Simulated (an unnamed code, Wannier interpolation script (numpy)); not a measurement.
**CuPd: Hall response under strain**

How sensitive is the Hall response of CuPd to the lattice?

Method: PBE, plane waves, spinors with spin–orbit coupling; Wannier interpolation on the unnamed code's states.

Report form: the programs' logs are mostly left out.

### 1. The structure

The structure is orthorhombic, space group Cmmm (No. 65). Conventional cell: a = 3.035 Å, b = 4.394 Å, c = 4.188 Å, α = 90.00°, β = 90.00°, γ = 90.00°. Cu has 4 Pd at 2.59 Å and 4 Cu at 2.67 Å nearest. Nearest to Pd lie 4 Cu at 2.59 Å and 4 Pd at 2.67 Å. Farther neighbours are not listed.

Coordinates:

```cif
data_structure
_symmetry_space_group_name_H-M 'Cmmm'
_symmetry_Int_Tables_number 65
_cell_length_a 3.0347
_cell_length_b 4.3939
_cell_length_c 4.1880
_cell_angle_alpha 90.000
_cell_angle_beta 90.000
_cell_angle_gamma 90.000
_cell_volume 55.84
loop_
_atom_site_label
_atom_site_type_symbol
_atom_site_symmetry_multiplicity
_atom_site_Wyckoff_symbol
_atom_site_fract_x
_atom_site_fract_y
_atom_site_fract_z
_atom_site_occupancy
Cu1 Cu 2 a 0.00000 0.00000 0.00000 1
Pd1 Pd 2 c 0.50000 0.00000 0.50000 1
```

The cell is taken from the Materials Project. The cell comes from a database of computed structures and need not be a phase that has been made.

### 2. Self-consistent run, the unnamed code

A spin Hall current needs spin–orbit coupling here, so the states are spinors from the start. The run fixes the density and the energy scale for the windows of the Wannier step. A path through the zone is solved too, as a test for the model.

Input file input.yaml:

```yaml
crystal:
  lattice:
    - [1.517327, -2.19697, 0.0]
    - [1.517327, 2.19697, 0.0]
    - [0.0, 0.0, 4.187999]
  atoms:
    - { symbol: Cu, position: [0.0, 0.0, 0.0] }
    - { symbol: Pd, position: [0.5, 0.5, 0.5] }
kpoints:
  mp_grid: { grid: [8, 8, 5] }
  band_path:
    path:
      - [0.0, 0.0, 0.0]
      - [-0.5, 0.5, 0.0]
      - [-0.3692477319, 0.6307522681, 0.0]
      - [0.3692477319, 0.3692477319, 0.0]
      - [0.0, 0.0, 0.0]
      - [0.0, 0.0, 0.5]
    npoints: 15
scf:
  occupations: { method: fermi_dirac, width: 0.05 }
  n_extra_bands: 17
  max_iter: 120
hamiltonian:
  xc: pbe
magnetization:
  noncollinear: true
  spin_orbit: true
output:
  write_bands: true
  eigenvalues: true
checkpoint:
  write: ck
```

Command:

```
$ dft run input.yaml --threads 4 --pin off --max-ram 9216MiB --backend cpu --events-out ev --progress --plain --runs-dir out
```

Wall time 5.3 s (4 threads of Intel Xeon Platinum 8559C (Emerald Rapids), shared host); peak memory 0.62 GiB.

This step gave:

```yaml
fermi_energy: 17.13 eV
```

The run, held to time reversal, converged; its Fermi energy lies at 17.13 eV on this program's zero.

### 3. The Wannier set

Hall sums need up to millions of k-points, far too many to solve directly. Wannier functions carry the Hamiltonian from a coarse mesh to any point. States in the frozen window are kept exactly on the mesh, and the wide outer window gives the s and p orbitals states to project on.

Trial orbitals: Cu 4s, Cu 4p, Cu 3d, Pd 5s, Pd 5p and Pd 4d (36 spinor functions). The windows are counted from the Fermi energy of the run before: outer to 42.9 eV above it, frozen to 3.0 eV.

input.yaml, the sections that differ from step 2:

```yaml
kpoints:
  mp_grid: { grid: [8, 8, 5] }
checkpoint:
  read: ck
output:
  wannier:
    kmesh: [6, 6, 4]
    projections:
      - { species: Cu, l: s, shell: 4 }
      - { species: Cu, l: p, shell: 4 }
      - { species: Cu, l: d, shell: 3 }
      - { species: Pd, l: s, shell: 5 }
      - { species: Pd, l: p, shell: 5 }
      - { species: Pd, l: d, shell: 4 }
    seedname: w
    disentanglement: { window: [9.31, 60.04], frozen_window: [9.31, 20.13] }
# crystal, scf, hamiltonian, magnetization: as in step 2
```

The job ended after 20 s (4 threads; peak memory 1.1 GiB; 59 s of CPU time).

The run wrote the overlaps, projections and energies for the next step.

### 4. Berry-phase sums

The spin Berry curvature peaks sharply where spin–orbit coupling splits states near the Fermi energy, so the sum is repeated on finer meshes, and a temperature smooths the occupation step.

A script picks the subspace from the projections, lowers the spread by a short descent, and takes spin and orbital operators from the orthonormalised projections. Pairs of states closer than 0.02 eV are damped in the spin and orbital sums (the key broadening serves the optics alone). Meshes are rounded to multiples of the Wannier mesh, and the results are averaged over the point group, which imposes its zeros and equalities. The tops of the windows are set anew from the energies on the Wannier mesh. The key l_leaves_out drops the listed p shells from the orbital operator. 

Input file berry.in:

```
seed = w
model = projections
fermi_energy = 17.12811
temperature = 300
threads = 4
electrons = 21
meshes = 18 18 12  42 42 28  60 60 40
reduce_mesh = true
outer_window = 9.31 58.86
frozen_window = 9.31 20.13
subspace_iterations = 15
spread_steps = 150
start = atomic
l_leaves_out = 2 5  # p shells of the metals
broadening = 0.1
bands_file = bands.tsv
path = 0 0 0  -0.5 0.5 0  -0.36924773 0.63075227 0  0.36924773 0.36924773 0  0 0 0  0 0 0.5
check_window = 1.5
```

Command:

```
$ python berry.py berry.in
```

It took 43 s on 4 threads; peak memory 0.69 GiB; 2.1 min of CPU time.

Counting electrons on the dense mesh moves the Fermi energy by +55 meV from the typed one; the mesh and smearing of the self-consistent run and the miss of the model all enter. All sums of the script use the moved value.

The model follows the run's bands within 1.5 eV of the Fermi energy to 4.7 meV r.m.s. and 30 meV at worst, inside the 50 and 400 meV that were set as limits.

On the meshes from coarse to fine the spin Hall component z:xy at 300 K reads 433, 444 and 452 (hbar/e) S/cm. The last step changes it by about 2 %, in the same direction as the step before and not much less, so it is still drifting.

T = 300 K, mesh [60, 60, 40]. The spin Hall conductivity by shift of the Fermi energy, zero at the neutral filling; values in (hbar/e) S/cm:

| shift of the Fermi energy (eV) | z:xy | x:yz | y:zx |
| --- | --- | --- | --- |
| -1.50 | 328 | 565 | 109 |
| -1.40 | 306 | 495 | 528 |
| -1.35 | 271 | 513 | 563 |
| -1.25 | 250 | 777 | 900 |
| -1.20 | 255 | 834 | 980 |
| -1.10 | 443 | 936 | 1083 |
| -1.00 | 677 | 1360 | 1164 |
| -0.95 | 821 | 1500 | 950 |
| -0.85 | 1060 | 1535 | 717 |
| -0.75 | 1318 | 1518 | 833 |
| -0.70 | 1343 | 1419 | 822 |
| -0.60 | 1362 | 1101 | 660 |
| -0.55 | 1363 | 1006 | 618 |
| -0.45 | 1165 | 903 | 589 |
| -0.35 | 916 | 764 | 558 |
| -0.30 | 842 | 715 | 514 |
| -0.20 | 691 | 676 | 446 |
| -0.10 | 577 | 696 | 431 |
| -0.05 | 515 | 670 | 433 |
| 0.00 | 452 | 587 | 434 |
| 0.05 | 407 | 517 | 439 |
| 0.10 | 375 | 483 | 456 |
| 0.20 | 325 | 427 | 456 |
| 0.30 | 286 | 400 | 474 |
| 0.35 | 270 | 367 | 466 |
| 0.45 | 242 | 329 | 490 |
| 0.55 | 214 | 282 | 434 |
| 0.60 | 196 | 258 | 382 |
| 0.70 | 169 | 215 | 293 |
| 0.75 | 158 | 198 | 278 |
| 0.85 | 140 | 171 | 203 |
| 0.95 | 128 | 138 | 154 |
| 1.00 | 126 | 110 | 107 |
| 1.10 | 134 | 92 | 72.3 |
| 1.20 | 143 | 83.2 | 51.9 |
| 1.25 | 136 | 89.1 | 60.7 |
| 1.35 | 126 | 90.4 | 66 |
| 1.40 | 125 | 86.5 | 60.7 |
| 1.50 | 122 | 78.9 | 50.3 |

### 5. SCF on spinors, the unnamed code

The cell is changed (axial strain +0.040, counted from the unstrained cell), and the chain is run anew.

The cell differs from the one that the last finished run ended in (a 2.670 → 2.618 Å, b 2.670 → 2.618 Å, c 4.188 → 4.356 Å).

input.yaml, the sections that differ from step 3:

```yaml
crystal:
  lattice:
    - [1.48786153, -2.15430633, 0.0]
    - [1.48786153, 2.15430633, 0.0]
    - [0.0, 0.0, 4.35551896]
  atoms:
    - { symbol: Cu, position: [0.0, 0.0, 0.0] }
    - { symbol: Pd, position: [0.5, 0.5, 0.5] }
kpoints:
  mp_grid: { grid: [9, 9, 5] }
  band_path:
    path:
      - [0.0, 0.0, 0.0]
      - [-0.5, 0.5, 0.0]
      - [-0.3692477307, 0.6307522693, 0.0]
      - [0.3692477307, 0.3692477307, 0.0]
      - [0.0, 0.0, 0.0]
      - [0.0, 0.0, 0.5]
    npoints: 15
output:
  write_bands: true
  eigenvalues: true
checkpoint:
  write: ck
# scf, hamiltonian, magnetization: as in step 3
```

Command:

```
$ dft run input.yaml --threads 4 --pin off --max-ram 9216MiB --backend cpu --events-out ev --progress --plain --runs-dir out
```

Run time: 4.6 s. Hardware: 4 threads; peak memory 0.64 GiB.

This step gave:

- Fermi energy: 17.21 eV

The run, held to time reversal, converged; its Fermi energy lies at 17.21 eV on this program's zero.

### 6. Overlaps and projections

The Wannier step is made anew for this run.

Trial orbitals: Cu 4s, Cu 4p, Cu 3d, Pd 5s, Pd 5p and Pd 4d (36 spinor functions). The windows are counted from the Fermi energy of the run before: outer to 42.9 eV above it, frozen to 3.0 eV.

input.yaml, the sections that differ from step 5:

```yaml
kpoints:
  mp_grid: { grid: [9, 9, 5] }
checkpoint:
  read: ck
output:
  wannier:
    kmesh: [6, 6, 3]
    projections:
      - { species: Cu, l: s, shell: 4 }
      - { species: Cu, l: p, shell: 4 }
      - { species: Cu, l: d, shell: 3 }
      - { species: Pd, l: s, shell: 5 }
      - { species: Pd, l: p, shell: 5 }
      - { species: Pd, l: d, shell: 4 }
    seedname: w
    disentanglement: { window: [9.31, 60.12], frozen_window: [9.31, 20.21] }
# crystal, scf, hamiltonian, magnetization: as in step 5
```

Wall time 15 s (4 threads); peak memory 0.96 GiB; 44 s of CPU time.

The run wrote the overlaps, projections and energies for the next step.

### 7. Sums over the zone

The script again builds its own model from the overlaps and sums it.

Input file berry.in:

```
seed = w
model = projections
fermi_energy = 17.21086
temperature = 300
threads = 4
electrons = 21
meshes = 18 18 9  42 42 21  66 66 33
reduce_mesh = true
outer_window = 9.31 59.50
frozen_window = 9.31 20.21
subspace_iterations = 15
spread_steps = 150
start = atomic
broadening = 0.1
bands_file = bands.tsv
path = 0 0 0  -0.5 0.5 0  -0.36924773 0.63075227 0  0.36924773 0.36924773 0  0 0 0  0 0 0.5
check_window = 1.5
```

Command:

```
$ python berry.py berry.in
```

The job ended after 47 s (4 threads; peak memory 0.55 GiB).

The model follows the run's bands within 1.5 eV of the Fermi energy to 8.0 meV r.m.s. and 44 meV at worst, inside the 50 and 400 meV that were set as limits.

On the meshes from coarse to fine the spin Hall component z:xy at 300 K reads 481, 506 and 507 (hbar/e) S/cm. The last step changes it by under 1 %, so at the Fermi energy the sum has settled for this model.

### 8. SCF on spinors, the unnamed code

The cell is changed (volume strain -0.060, counted from the unstrained cell), and the chain is run anew.

The cell differs from the one that the last finished run ended in (c 4.356 → 4.103 Å; other edges change by under 0.2 %).

input.yaml, the sections that differ from step 6:

```yaml
crystal:
  lattice:
    - [1.48635245, -2.15212129, 0.0]
    - [1.48635245, 2.15212129, 0.0]
    - [0.0, 0.0, 4.10250564]
  atoms:
    - { symbol: Cu, position: [0.0, 0.0, 0.0] }
    - { symbol: Pd, position: [0.5, 0.5, 0.5] }
kpoints:
  mp_grid: { grid: [9, 9, 5] }
  band_path:
    path:
      - [0.0, 0.0, 0.0]
      - [-0.5, 0.5, 0.0]
      - [-0.369247732, 0.630752268, 0.0]
      - [0.369247732, 0.369247732, 0.0]
      - [0.0, 0.0, 0.0]
      - [0.0, 0.0, 0.5]
    npoints: 15
output:
  write_bands: true
  eigenvalues: true
checkpoint:
  write: ck
# scf, hamiltonian, magnetization: as in step 6
```

Command:

```
$ dft run input.yaml --threads 4 --pin off --max-ram 9216MiB --backend cpu --events-out ev --progress --plain --runs-dir out
```

Run time: 4.4 s. Hardware: 4 threads; peak memory 0.64 GiB.

Numbers from this step:

```yaml
fermi_energy: 18.62 eV
```

The run, held to time reversal, converged; its Fermi energy lies at 18.62 eV on this program's zero.

### 9. Overlaps and projections

Trial orbitals: Cu 4s, Cu 4p, Cu 3d, Pd 5s, Pd 5p and Pd 4d (36 spinor functions). The windows are counted from the Fermi energy of the run before: outer to 44.7 eV above it, frozen to 3.0 eV.

input.yaml, the sections that differ from step 8:

```yaml
kpoints:
  mp_grid: { grid: [9, 9, 5] }
checkpoint:
  read: ck
output:
  wannier:
    kmesh: [6, 6, 4]
    projections:
      - { species: Cu, l: s, shell: 4 }
      - { species: Cu, l: p, shell: 4 }
      - { species: Cu, l: d, shell: 3 }
      - { species: Pd, l: s, shell: 5 }
      - { species: Pd, l: p, shell: 5 }
      - { species: Pd, l: d, shell: 4 }
    seedname: w
    disentanglement: { window: [10.32, 63.34], frozen_window: [10.32, 21.62] }
# crystal, scf, hamiltonian, magnetization: as in step 8
```

Elapsed: 19 s, on 4 threads; peak memory 1.1 GiB; 57 s of CPU time.

The run wrote the overlaps, projections and energies for the next step.

### 10. Berry-phase sums

Input file berry.in:

```
seed = w
model = projections
fermi_energy = 18.62369
temperature = 300
threads = 4
electrons = 21
meshes = 18 18 12  42 42 28  60 60 40
reduce_mesh = true
outer_window = 10.32 61.83
frozen_window = 10.32 21.62
subspace_iterations = 15
spread_steps = 150
start = atomic
l_leaves_out = 2 5  # p shells of the metals
broadening = 0.2
bands_file = bands.tsv
path = 0 0 0  -0.5 0.5 0  -0.36924773 0.63075227 0  0.36924773 0.36924773 0  0 0 0  0 0 0.5
check_window = 1.5
```

Command:

```
$ python berry.py berry.in
```

The job ended after 42 s (4 threads; peak memory 0.69 GiB; 2.1 min of CPU time).

The model follows the run's bands within 1.5 eV of the Fermi energy to 5.1 meV r.m.s. and 31 meV at worst, inside the 50 and 400 meV that were set as limits.

On the meshes from coarse to fine the spin Hall component z:xy at 300 K reads 423, 452 and 436 (hbar/e) S/cm. The last step changes it by about 3 %.

### 11. The runs together

| run | spin Hall conductivity ((hbar/e) S/cm) | miss along the path near the Fermi energy, r.m.s. (eV) | core-minutes |
| --- | --- | --- | --- |
| unstrained | 452 | 0.00470 | 4.5 |
| axial strain +0.040 | 507 | 0.00799 | 4.5 |
| volume strain -0.060 | 436 | 0.00506 | 4.4 |

The runs together, line x:yz. The spin Hall conductivity, x:yz by shift of the Fermi energy, zero at the neutral filling; values in (hbar/e) S/cm:

| shift of the Fermi energy (eV) | unstrained | axial strain +0.040 | volume strain -0.060 |
| --- | --- | --- | --- |
| -1.50 | 565 | 631 | 477 |
| -1.40 | 495 | 617 | 587 |
| -1.30 | 638 | 397 | 818 |
| -1.20 | 834 | 568 | 814 |
| -1.10 | 936 | 702 | 1207 |
| -1.00 | 1360 | 1140 | 1487 |
| -0.90 | 1540 | 1339 | 1486 |
| -0.80 | 1540 | 1422 | 1486 |
| -0.65 | 1258 | 1307 | 1130 |
| -0.55 | 1006 | 1091 | 963 |
| -0.45 | 903 | 848 | 849 |
| -0.35 | 764 | 729 | 760 |
| -0.25 | 669 | 677 | 674 |
| -0.15 | 698 | 614 | 707 |
| -0.05 | 670 | 522 | 648 |
| 0.00 | 587 | 470 | 582 |
| 0.05 | 517 | 421 | 529 |
| 0.15 | 445 | 349 | 516 |
| 0.25 | 421 | 303 | 550 |
| 0.35 | 367 | 265 | 387 |
| 0.45 | 329 | 230 | 334 |
| 0.55 | 282 | 206 | 295 |
| 0.65 | 231 | 188 | 255 |
| 0.80 | 184 | 160 | 194 |
| 0.90 | 157 | 145 | 159 |
| 1.00 | 110 | 126 | 81.9 |
| 1.10 | 92 | 102 | 104 |
| 1.20 | 83.2 | 55.6 | 89 |
| 1.30 | 92.7 | 67.5 | 95.7 |
| 1.40 | 86.5 | 79.6 | 91.5 |
| 1.50 | 78.9 | 71 | 84.7 |

The three components z:xy, x:yz and y:zx, in (ħ/e) S/cm:

| run | z:xy | x:yz | y:zx |
| --- | --- | --- | --- |
| unstrained | 452 | 587 | 434 |
| axial strain +0.040 | 507 | 470 | 391 |
| volume strain -0.060 | 436 | 582 | 457 |

### 12. Summary of results

* spin Hall conductivity z:xy, unstrained: 452 (hbar/e) S/cm
* spin Hall conductivity z:xy, axial strain +0.040: 507 (hbar/e) S/cm
* spin Hall conductivity z:xy, volume strain -0.060: 436 (hbar/e) S/cm

The component that moves most, x:yz, spans 470 to 587 (ħ/e) S/cm over the 3 runs whose values stand, and z:xy spans 436 to 507. Atoms moved with the cell and were not relaxed. The key l_leaves_out is set in some of the runs alone, so the orbital Hall values in their logs rest on different operators. Axial strain changes the main axis by the stated share at fixed volume. Only the intrinsic part is computed; wherever there are carriers, scattering adds side-jump and skew parts of either sign. The cell comes from a database of computed structures and need not be a phase that has been made.

[Logs and program files are shortened in this print: banners, set-up blocks, solver, clock and traceback lines can be left out without a mark of their own.]

[Logs are printed without paths, hosts, clocks, repeated set-up lines and the standing remarks that a program may print on its own settings, such as how far it seeks lower states.]

[Hosts, paths, dates, database ids (printed as entryN), source tags and the programs' standing remarks are cut or masked in the printed files.]

[Where a cell is said to come from a database of computed structures, the database is the Materials Project.]

[Lattice constants of own cells that a recipe calls measured were typed without a cited source.]
